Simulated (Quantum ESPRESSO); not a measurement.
**CeTe: which magnetic order is lowest**

Aim: find out which collinear order of CeTe costs least.

Method: PBE; plane waves with SSSP 1.3 efficiency PBE potentials, no spin-orbit coupling, in Quantum ESPRESSO 7.5.

Report form: the programs' logs are mostly left out.

## (1) Starting point

The structure is cubic, space group Fm-3m (No. 225). The conventional cell has a = 6.346 Å, b = 6.346 Å, c = 6.346 Å, α = 90.00°, β = 90.00°, γ = 90.00°. Ce has 6 Te at 3.17 Å nearest. Nearest to Te lie 6 Ce at 3.17 Å. Farther neighbours and most contacts between anions are not listed.

Structure file:

```cif
data_structure
_symmetry_space_group_name_H-M 'Fm-3m'
_symmetry_Int_Tables_number 225
_cell_length_a 6.3460
_cell_length_b 6.3460
_cell_length_c 6.3460
_cell_angle_alpha 90.000
_cell_angle_beta 90.000
_cell_angle_gamma 90.000
_cell_volume 255.56
loop_
_atom_site_label
_atom_site_type_symbol
_atom_site_symmetry_multiplicity
_atom_site_Wyckoff_symbol
_atom_site_fract_x
_atom_site_fract_y
_atom_site_fract_z
_atom_site_occupancy
Ce1 Ce 4 a 0.00000 0.00000 0.00000 1
Te1 Te 4 b 0.50000 0.00000 0.00000 1
```

The cell comes from the Crystallography Open Database.

## (2) Run 1 (ferro +)

The signs are those of the starting moments on the seeded atoms, the atoms that are given a moment.

pw.in reads:

```
&CONTROL
  calculation = 'scf'
  prefix = 'pwscf'
  outdir = './tmp'
  pseudo_dir = './pseudo'
  disk_io = 'nowf'
  tprnfor = .true.
  tstress = .true.
/
&SYSTEM
  ibrav = 0
  celldm(1) = 8
  nat = 2
  ntyp = 2
  ecutwfc = 50
  ecutrho = 400
  nbnd = 16
  occupations = 'smearing'
  smearing = 'fd'
  degauss = 0.00367493
  nspin = 2
  starting_magnetization(1) = 0.0833
  starting_magnetization(2) = 0
/
&ELECTRONS
  conv_thr = 4d-09
  electron_maxstep = 150
  mixing_beta = 0.3
/
ATOMIC_SPECIES
Ce    140.1160 Ce.paw.z_12.atompaw.wentzcovitch.v1.2.upf
Te    127.6000 Te_pbe_v1.uspp.F.UPF
CELL_PARAMETERS alat
   0.0000000000000    0.7495126241797    0.7495126241797
   0.7495126241797    0.0000000000000    0.7495126241797
   0.7495126241797    0.7495126241797    0.0000000000000
ATOMIC_POSITIONS crystal
Ce      0.0000000000    0.0000000000    0.0000000000
Te      0.5000000000    0.5000000000    0.5000000000
K_POINTS automatic
6 6 6 0 0 0
```

Run with:

```
$ OMP_NUM_THREADS=1 mpirun -n 2 pw.x -nk 2 -in pw.in > pw.out
```

It took 1.8 min on 2 MPI ranks of AMD EPYC 7R43, shared host; peak memory 0.72 GiB.

Spin moment in the atom's sphere by atom:

| atom | spin moment in the atom's sphere (μB) |
| --- | --- |
| Ce1 | 0.982 |
| Te2 | -0.019 |

Numbers from this step:

```yaml
smearing_term_ts: 0.07169 eV
pressure: 0.4485 GPa
magnetization: 1.122 μB
absolute_magnetization: 1.165 μB
final_state: ferromagnetic
```

## (3) Run 2, typed as antiferro q=(0,1/2,1/2) +−

The cell is doubled to 4 atoms to hold this order. The wavevector q is in fractions of the reciprocal vectors of the crystal's primitive cell, as the cells of these inputs are built from it; moments change sign between cells as cos(2π q·R).

pw.in reads:

```
&CONTROL
  calculation = 'scf'
  prefix = 'pwscf'
  outdir = './tmp'
  pseudo_dir = './pseudo'
  disk_io = 'nowf'
  tprnfor = .true.
  tstress = .true.
/
&SYSTEM
  ibrav = 0
  celldm(1) = 8
  nat = 4
  ntyp = 3
  ecutwfc = 50
  ecutrho = 400
  nbnd = 26
  occupations = 'smearing'
  smearing = 'fd'
  degauss = 0.00367493
  nspin = 2
  starting_magnetization(1) = 0.0833
  starting_magnetization(2) = -0.0833
  starting_magnetization(3) = 0
/
&ELECTRONS
  conv_thr = 8d-09
  electron_maxstep = 150
  mixing_beta = 0.3
/
ATOMIC_SPECIES
Ce1   140.1160 Ce.paw.z_12.atompaw.wentzcovitch.v1.2.upf
Ce2   140.1160 Ce.paw.z_12.atompaw.wentzcovitch.v1.2.upf
Te    127.6000 Te_pbe_v1.uspp.F.UPF
CELL_PARAMETERS alat
   0.0000000000000    0.7495126241797    0.7495126241797
   1.4990252483594    0.0000000000000    1.4990252483594
   1.4990252483594    0.7495126241797    0.7495126241797
ATOMIC_POSITIONS crystal
Ce1     0.0000000000    0.0000000000    0.0000000000
Ce2     0.0000000000    0.5000000000    0.0000000000
Te      0.5000000000    0.0000000000    0.5000000000
Te      0.5000000000    0.5000000000    0.5000000000
K_POINTS automatic
6 3 6 0 0 0
```

The job ended after 32 min (2 MPI ranks; peak memory 1.4 GiB).

Residual by cycle:

cycle, log10 residual and a bar from the least value:
```
        1        2.0 ##############################
       14        0.0 ####################
       26        0.7 #######################
       39        1.6 ############################
       52        0.3 #####################
       64       -3.1 ###
       77       -3.7 
       89       -1.6 ###########
      102       -2.1 ########
      115       -2.1 ########
      127       -2.6 ######
      140       -1.7 ##########
```

The run was cut off at its time limit.

After 140 cycles the residual stands at 0.019.

## (4) Run 3 (antiferro q=(0,0,1/2) +−)

This order needs a doubled cell of 4 atoms.

Changes to pw.in since step 3:

```diff
@@ -36,10 +36,10 @@
    0.0000000000000    0.7495126241797    0.7495126241797
-   1.4990252483594    0.0000000000000    1.4990252483594
-   1.4990252483594    0.7495126241797    0.7495126241797
+   0.7495126241797    0.0000000000000    0.7495126241797
+   1.4990252483594    1.4990252483594    0.0000000000000
 ATOMIC_POSITIONS crystal
 Ce1     0.0000000000    0.0000000000    0.0000000000
-Ce2     0.0000000000    0.5000000000    0.0000000000
-Te      0.5000000000    0.0000000000    0.5000000000
-Te      0.5000000000    0.5000000000    0.5000000000
+Ce2     0.0000000000    0.0000000000    0.5000000000
+Te      0.5000000000    0.5000000000    0.2500000000
+Te      0.5000000000    0.5000000000    0.7500000000
 K_POINTS automatic
-6 3 6 0 0 0
+6 6 3 0 0 0
```

It took 21 min on 2 MPI ranks; peak memory 1.4 GiB.

Residual by cycle:

cycle, log10 residual and a bar from the least value:
```
        1        1.1 ##############################
       12        0.8 ############################
       24        0.8 ############################
       35        0.6 ##########################
       46       -2.5 ######
       57       -2.9 ###
       69       -2.7 ####
       80       -2.8 ####
       91       -3.4 
      102       -2.7 #####
      114       -3.4 
      125       -1.8 ###########
```

The run was cut off at its time limit.

After 125 cycles the residual stands at 0.016.

## (5) What came out

* state of the parallel start: ferromagnetic (from ferro +)
* largest site moment: 0.982 μB

In words: No opposed start converged, so the orders are not ranked. Open 4f shells have many stationary orbital fillings, so the state need not be the lowest, and spin-only moments miss the orbital part. Without a U the 4f states are treated as itinerant, which they seldom are.

[Logs and program files are shortened in this print: banners, set-up blocks, solver, clock and traceback lines can be left out without a mark of their own.]

[Logs are printed without paths, hosts, clocks, repeated set-up lines and the standing remarks that a program may print on its own settings, such as how far it seeks lower states.]

[Hosts, paths, dates, database ids (printed as entryN), source tags and the programs' standing remarks are cut or masked in the printed files.]

[Where a cell is said to come from a database of computed structures, the database is the Materials Project.]
